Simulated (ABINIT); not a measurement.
# Beyond one shot: PtSe2 (P-3m1), part 2 of 3

How far does self-consistency move the gap of PtSe2 (P-3m1)?

ABINIT 10.8.3; PBEsol and many-body steps on it, plane waves. Known limits of the many-body steps: not at the basis limit; no spin polarisation; d states lean on the start; no spin-orbit coupling; coarse k mesh.

So far. Step 5 (evGW0, cycle 1): Against G0W0 in ABINIT (3×3×2 mesh, 128 bands, screening to 106.1 eV, Godby-Needs plasmon pole), the gap moves by +0.174 eV. This first cycle still uses the starting levels; it takes the full correction, at all points of the mesh, and its linearised value is 1.412 eV. Step 6 (evGW0, cycle 2): Against the cycle before, the gap moves by −0.122 eV.

## (7) evGW0, cycle 3

Level of this step: evGW0 on PBEsol, plane waves, norm-conserving pseudopotentials (ABINIT).

Contents of run.abi:

```
acell 3*1.0 Angstrom
rprim 
  3.717306547987 0.000000000003 0.000000000000
  -1.858653273996 3.219281904210 0.000000000000
  0.000000000000 0.000000000000 5.820074020000
ntypat 2
znucl 78 34
natom 3
typat 1 2 2
xred 
  0.000000000000 0.000000000000 0.000000000000
  0.666666666667 0.333333333333 0.774611840000
  0.333333333333 0.666666666667 0.225388160000
pp_dirpath "pseudos"
pseudos "Pt.upf, Se.upf"
ecut 48
ngkpt 3 3 2
nshiftk 1
shiftk 0 0 0
kptopt 1
chksymbreak 0
istwfk *1
occopt 1
irdwfk 1
optdriver 4
nband 128
gwcalctyp 10
ecutsigx 48
symsigma 1
nkptgw 6
kptgw 
  0.0000000000 0.0000000000 0.0000000000
  0.3333333333 0.0000000000 0.0000000000
  0.3333333333 0.3333333333 0.0000000000
  0.0000000000 0.0000000000 0.5000000000
  0.3333333333 0.0000000000 0.5000000000
  0.3333333333 0.3333333333 0.5000000000
bdgw 
  25 39
  25 39
  25 39
  25 39
  25 39
  25 39
ecuteps 3.9
irdscr 1
ppmodel 1
irdqps 1
indata_prefix "in"
outdata_prefix "out"
tmpdata_prefix "tmp"
```

Command:

```
$ OMP_NUM_THREADS=1 mpirun -n 4 abinit run.abi > log
```

What it wrote:

```text
.Version 10.8.3 of ABINIT. v10.8.2 released Aug 2026.

 Symmetries : space group P-3 m 1 (#164); Bravais hP (primitive hexag.)
[... echo of the input left out ...]
== DATASET  1 ==================================================================
-   mpi_nproc: 4, omp_nthreads: 1 (-1 if OMP is not activated)

--- !DatasetInfo
iteration_state: {dtset: 1, }
dimensions: {natom: 3, nkpt: 6, mband: 128, nsppol: 1, nspinor: 1, nspden: 1, mpw: 7482, }
cutoff_energies: {ecut:  48.0, pawecutdg:  -1.0, }
[...]
.  kptgw no:  4; Maximum DeltaE = (  -0.002   0.002) for band index: 13
.  kptgw no:  5; Maximum DeltaE = (  -0.010   0.000) for band index:  1
.  kptgw no:  6; Maximum DeltaE = (  -0.007  -0.000) for band index:  3

== END DATASET(S) ==============================================================
================================================================================

 -outvars: echo values of variables after computation  --------
           etotal      0.0000000000E+00
            nband         128
             nkpt           6
          spgroup         164
 [... the other variables as echoed above ...]

 Calculation completed.
```

Run time: 62 s. Hardware: 4 MPI ranks of Arm Neoverse V1, shared host; peak memory 1.7 GiB.

Numbers from this step:

| Item | Value |
| --- | --- |
| quasiparticle gap on the mesh | 1.481 eV |
| gap of the density functional on the mesh | 0.7021 eV |
| k of the valence top | 0, 0, 0 |
| k of the conduction bottom | 0.3333, 0.3333, 0 |
| least direct quasiparticle gap on the computed points | 2.793 eV |

Against the cycle before, the gap moves by +0.017 eV.

## (8) evGW0, cycle 4

run.abi is that of step 7.

What it wrote:

```text
.Version 10.8.3 of ABINIT. v10.8.2 released Aug 2026.

 Symmetries : space group P-3 m 1 (#164); Bravais hP (primitive hexag.)
[... echo of the input left out ...]
== DATASET  1 ==================================================================
-   mpi_nproc: 4, omp_nthreads: 1 (-1 if OMP is not activated)

--- !DatasetInfo
iteration_state: {dtset: 1, }
dimensions: {natom: 3, nkpt: 6, mband: 128, nsppol: 1, nspinor: 1, nspden: 1, mpw: 7482, }
cutoff_energies: {ecut:  48.0, pawecutdg:  -1.0, }
[...]
.  kptgw no:  4; Maximum DeltaE = (   0.000   0.002) for band index: 13
.  kptgw no:  5; Maximum DeltaE = (  -0.000  -0.000) for band index:  2
.  kptgw no:  6; Maximum DeltaE = (   0.001  -0.000) for band index:  2

== END DATASET(S) ==============================================================
================================================================================

 -outvars: echo values of variables after computation  --------
           etotal      0.0000000000E+00
            nband         128
             nkpt           6
          spgroup         164
 [... the other variables as echoed above ...]

 Calculation completed.
```

Run time: 63 s. Hardware: 4 MPI ranks; peak memory 1.7 GiB.

This step gave:

```
quasiparticle gap on the mesh                         : 1.478 eV
gap of the density functional on the mesh             : 0.7021 eV
k of the valence top                                  : 0, 0, 0
k of the conduction bottom                            : 0.3333, 0.3333, 0
least direct quasiparticle gap on the computed points : 2.792 eV
```

Against the cycle before, the gap moves by −0.003 eV.

## (9) Screening, 3×3×2 mesh, 128 bands, screening to 106.1 eV

This step: RPA screening on PBEsol, plane waves, norm-conserving pseudopotentials.

Contents of run.abi:

```
acell 3*1.0 Angstrom
rprim 
  3.717306547987 0.000000000003 0.000000000000
  -1.858653273996 3.219281904210 0.000000000000
  0.000000000000 0.000000000000 5.820074020000
ntypat 2
znucl 78 34
natom 3
typat 1 2 2
xred 
  0.000000000000 0.000000000000 0.000000000000
  0.666666666667 0.333333333333 0.774611840000
  0.333333333333 0.666666666667 0.225388160000
pp_dirpath "pseudos"
pseudos "Pt.upf, Se.upf"
ecut 48
ngkpt 3 3 2
nshiftk 1
shiftk 0 0 0
kptopt 1
chksymbreak 0
istwfk *1
occopt 1
irdwfk 1
optdriver 3
nband 128
ecuteps 3.9
inclvkb 2
awtr 1
symchi 1
gwcalctyp 10
mbpt_sciss 0.860 eV
nqptdm 1
qptdm 
  0 0 0
indata_prefix "in"
outdata_prefix "out"
tmpdata_prefix "tmp"
```

What it wrote:

```text
.Version 10.8.3 of ABINIT. v10.8.2 released Aug 2026.

 Symmetries : space group P-3 m 1 (#164); Bravais hP (primitive hexag.)
[... echo of the input left out ...]
== DATASET  1 ==================================================================
-   mpi_nproc: 4, omp_nthreads: 1 (-1 if OMP is not activated)

--- !DatasetInfo
iteration_state: {dtset: 1, }
dimensions: {natom: 3, nkpt: 6, mband: 128, nsppol: 1, nspinor: 1, nspden: 1, mpw: 7482, }
cutoff_energies: {ecut:  48.0, pawecutdg:  -1.0, }
electrons: {nelect:   6.60000000E+01, charge:   0.00000000E+00, occopt:   1.00000000E+00, tsmear:   1.00000000E-02, }

 SCREENING: Calculation of the susceptibility and dielectric matrices

 Based on a program developped by R.W. Godby, V. Olevano, G. Onida, and L. Reining.
 Incorporated in ABINIT by V. Olevano, G.-M. Rignanese, and M. Torrent.
.Using double precision arithmetic ; gwpc =  8

[... cell and pseudopotentials left out ...]
--------------------------------------------------------------------------------

 ==== K-mesh for the wavefunctions ====
 Number of points in the irreducible wedge :     6
[... list of points left out ...]
 Together with 12 symmetry operations and time-reversal symmetry
 yields    18 points in the full Brillouin Zone.

 ==== Q-mesh for the screening function ====
 Number of points in the irreducible wedge :     6
[... list of points left out ...]
 Together with 12 symmetry operations and time-reversal symmetry
 yields    18 points in the full Brillouin Zone.

 setmesh: FFT mesh size selected  =    25x   25x   45
          total number of points  =        28125

 vcoul_init : cutoff-mode = AUXILIARY_FUNCTION
 q-points for optical limit:   1
     1)      0.000010    0.000020    0.000030

 Dielectric matrix will be calculated only for some
 selected q points provided by the user through the input variables
 nqptdm and qptdm

- screening: taking advantage of time-reversal symmetry
- Maximum band index for partially occupied states nbvw = 33
- Remaining bands to be divided among processors   nbcw = 95
- Number of bands treated by each node ~23

 rdqps: reading QP wavefunctions of the previous step
        looking for file in_QPS
 file not found, 1st iteration initialized with KS eigenelements

 screening : performing a first self-consistency
 update of the energies in W by a scissor operator
 applying a scissor operator of [eV] :   0.860

 Number of electrons calculated from density =   66.0000; Expected =   66.0000
 average of density, n =  0.140421
 r_s =    1.1935
 omega_plasma =   36.1469 [eV]

 calculating chi0 at frequencies [eV] :
  1    0.000000E+00    0.000000E+00
  2    0.000000E+00    3.614692E+01

--------------------------------------------------------------------------------
  q-point number  1        q = ( 0.000000, 0.000000, 0.000000) [r.l.u.]
--------------------------------------------------------------------------------
[... chi0 elements left out ...]
 For q-point:  0.000010 0.000020 0.000030
  dielectric constant =   9.3108
  dielectric constant without local fields =  11.2668

  Average fulfillment of the sum rule on Im[epsilon] for q-point    1 :     43.03  [%]
[... wings left out ...]
== END DATASET(S) ==============================================================
================================================================================

 -outvars: echo values of variables after computation  --------
           etotal      0.0000000000E+00
            nband         128
             nkpt           6
          spgroup         164
 [... the other variables as echoed above ...]

 Calculation completed.
```

Elapsed: 25 s, on 4 MPI ranks; peak memory 1.1 GiB.

This step gave:

```yaml
eps_infinity_with_local_fields_on_this_mesh_along_the_program_s_q_direction: 9.311
the_same_without_local_fields: 11.27
plasma_frequency: 36.15 eV
plane_waves_in_the_screening_matrix: 183
```

This screening uses the functional's bands under a rigid shift, the mean opening of the cycle before.

## (10) Screening, 3×3×2 mesh, 128 bands, screening to 106.1 eV

This step: RPA screening on PBEsol from quasiparticle energies, plane waves, norm-conserving pseudopotentials.

run.abi, as its differences from that of step 9:

```diff
@@ -30,7 +30,11 @@
 symchi 1
+irdqps 1
 gwcalctyp 10
-mbpt_sciss 0.860 eV
-nqptdm 1
+nqptdm 5
 qptdm 
-  0 0 0
+  0.3333333333 0.0000000000 0.0000000000
+  0.3333333333 0.3333333333 0.0000000000
+  0.0000000000 0.0000000000 0.5000000000
+  0.3333333333 0.0000000000 0.5000000000
+  0.3333333333 0.3333333333 0.5000000000
 indata_prefix "in"
```

Contents of mrgscr.stdin:

```
2
merged
q0_SCR
out_SCR
1
```

Command:

```
$ OMP_NUM_THREADS=1 mpirun -n 4 abinit run.abi > log; mrgscr < mrgscr.stdin
```

What it wrote:

```text
.Version 10.8.3 of ABINIT. v10.8.2 released Aug 2026.

 Symmetries : space group P-3 m 1 (#164); Bravais hP (primitive hexag.)
[... echo of the input left out ...]
== DATASET  1 ==================================================================
-   mpi_nproc: 4, omp_nthreads: 1 (-1 if OMP is not activated)

--- !DatasetInfo
iteration_state: {dtset: 1, }
dimensions: {natom: 3, nkpt: 6, mband: 128, nsppol: 1, nspinor: 1, nspden: 1, mpw: 7482, }
cutoff_energies: {ecut:  48.0, pawecutdg:  -1.0, }
[...]
q-point number  1        q = ( 0.333333, 0.000000, 0.000000) [r.l.u.]
--------------------------------------------------------------------------------
[... chi0 elements left out ...]
  Average fulfillment of the sum rule on Im[epsilon] for q-point    2 :     45.88  [%]

--------------------------------------------------------------------------------
  q-point number  2        q = ( 0.333333, 0.333333, 0.000000) [r.l.u.]
--------------------------------------------------------------------------------
[... chi0 elements left out ...]
  Average fulfillment of the sum rule on Im[epsilon] for q-point    3 :     43.74  [%]

 [... 3 further q-points ...]
```

It took 26 s on 4 MPI ranks; peak memory 1 GiB.

Numbers from this step:

| Property | Result |
| --- | --- |
| plasma frequency | 36.15 eV |
| plane waves in the screening matrix | 183 |

This screening reads the quasiparticle levels of the cycle before.

## (11) evGW, cycle 1

This step: evGW on PBEsol, plane waves, norm-conserving pseudopotentials.

run.abi, as its differences from that of step 10:

```diff
@@ -24,12 +24,10 @@
 irdwfk 1
-optdriver 3
+optdriver 4
 nband 128
-ecuteps 3.9
-inclvkb 2
-awtr 1
-symchi 1
-irdqps 1
 gwcalctyp 10
-nqptdm 5
-qptdm 
+ecutsigx 48
+symsigma 1
+nkptgw 6
+kptgw 
+  0.0000000000 0.0000000000 0.0000000000
   0.3333333333 0.0000000000 0.0000000000
@@ -39,2 +37,13 @@
   0.3333333333 0.3333333333 0.5000000000
+bdgw 
+  25 39
+  25 39
+  25 39
+  25 39
+  25 39
+  25 39
+ecuteps 3.9
+irdscr 1
+ppmodel 1
+irdqps 1
 indata_prefix "in"
```

Command:

```
$ OMP_NUM_THREADS=1 mpirun -n 4 abinit run.abi > log
```

What it wrote:

```text
.Version 10.8.3 of ABINIT. v10.8.2 released Aug 2026.

 Symmetries : space group P-3 m 1 (#164); Bravais hP (primitive hexag.)
[... echo of the input left out ...]
== DATASET  1 ==================================================================
-   mpi_nproc: 4, omp_nthreads: 1 (-1 if OMP is not activated)

--- !DatasetInfo
iteration_state: {dtset: 1, }
dimensions: {natom: 3, nkpt: 6, mband: 128, nsppol: 1, nspinor: 1, nspden: 1, mpw: 7482, }
cutoff_energies: {ecut:  48.0, pawecutdg:  -1.0, }
[...]
.  kptgw no:  4; Maximum DeltaE = (  -0.056   0.000) for band index:  3
.  kptgw no:  5; Maximum DeltaE = (  -0.058  -0.001) for band index:  1
.  kptgw no:  6; Maximum DeltaE = (  -0.090   0.000) for band index: 14

== END DATASET(S) ==============================================================
================================================================================

 -outvars: echo values of variables after computation  --------
           etotal      0.0000000000E+00
            nband         128
             nkpt           6
          spgroup         164
 [... the other variables as echoed above ...]

 Calculation completed.
```

It took 62 s on 4 MPI ranks; peak memory 1.7 GiB.

This step gave:

```yaml
quasiparticle_gap_on_the_mesh: 1.564 eV
gap_of_the_density_functional_on_the_mesh: 0.7021 eV
k_of_the_valence_top: 0, 0, 0
k_of_the_conduction_bottom: 0.3333, 0.3333, 0
least_direct_quasiparticle_gap_on_the_computed_points: 2.929 eV
```

Against G0W0 in ABINIT (3×3×2 mesh, 128 bands, screening to 106.1 eV, Godby-Needs plasmon pole), the gap moves by +0.152 eV.

## (12) Screening, 3×3×2 mesh, 128 bands, screening to 106.1 eV

This step: RPA screening on PBEsol, plane waves, norm-conserving pseudopotentials.

Contents of run.abi:

```
acell 3*1.0 Angstrom
rprim 
  3.717306547987 0.000000000003 0.000000000000
  -1.858653273996 3.219281904210 0.000000000000
  0.000000000000 0.000000000000 5.820074020000
ntypat 2
znucl 78 34
natom 3
typat 1 2 2
xred 
  0.000000000000 0.000000000000 0.000000000000
  0.666666666667 0.333333333333 0.774611840000
  0.333333333333 0.666666666667 0.225388160000
pp_dirpath "pseudos"
pseudos "Pt.upf, Se.upf"
ecut 48
ngkpt 3 3 2
nshiftk 1
shiftk 0 0 0
kptopt 1
chksymbreak 0
istwfk *1
occopt 1
irdwfk 1
optdriver 3
nband 128
ecuteps 3.9
inclvkb 2
awtr 1
symchi 1
gwcalctyp 10
mbpt_sciss 0.981 eV
nqptdm 1
qptdm 
  0 0 0
indata_prefix "in"
outdata_prefix "out"
tmpdata_prefix "tmp"
```

What it wrote:

```text
.Version 10.8.3 of ABINIT. v10.8.2 released Aug 2026.

 Symmetries : space group P-3 m 1 (#164); Bravais hP (primitive hexag.)
[... echo of the input left out ...]
== DATASET  1 ==================================================================
-   mpi_nproc: 4, omp_nthreads: 1 (-1 if OMP is not activated)

--- !DatasetInfo
iteration_state: {dtset: 1, }
dimensions: {natom: 3, nkpt: 6, mband: 128, nsppol: 1, nspinor: 1, nspden: 1, mpw: 7482, }
cutoff_energies: {ecut:  48.0, pawecutdg:  -1.0, }
[...]
[... chi0 elements left out ...]
 For q-point:  0.000010 0.000020 0.000030
  dielectric constant =   9.1055
  dielectric constant without local fields =  10.9912

  Average fulfillment of the sum rule on Im[epsilon] for q-point    1 :     43.21  [%]
[... wings left out ...]
== END DATASET(S) ==============================================================
================================================================================

 -outvars: echo values of variables after computation  --------
           etotal      0.0000000000E+00
            nband         128
             nkpt           6
          spgroup         164
 [... the other variables as echoed above ...]

 Calculation completed.
```

Elapsed: 25 s, on 4 MPI ranks; peak memory 1.1 GiB; 100 s of CPU time.

This step gave:

| Property | Result |
| --- | --- |
| ε∞ with local fields, on this mesh, along the program's q direction | 9.105 |
| the same without local fields | 10.99 |
| plasma frequency | 36.15 eV |
| plane waves in the screening matrix | 183 |

This screening uses the functional's bands under a rigid shift, the mean opening of the cycle before.

(Part 2 of 3 ends here.)

[Paths, hosts, dates, memory and timing lines, banners, echoed tables and standing remarks are left out of the program output.]

[Logs are printed without paths, hosts, clocks, repeated set-up lines and the standing remarks that a program may print on its own settings, such as how far it seeks lower states.]

[Runs of the session that timed out or met a known fault of the program may be left out.]

[Hosts, paths, dates, database ids (printed as entryN), source tags and the programs' standing remarks are cut or masked in the printed files.]

[G0W0 gaps are taken among the corrected bands and points alone; a level outside them can change the order at an edge.]

[Where the unnamed code stands beside ABINIT at settings called matched, ABINIT's density can come from a denser mesh and the files from another edition; pairs whose starting gaps differed by over 0.03 eV were left out, so agreement reads better than it is.]
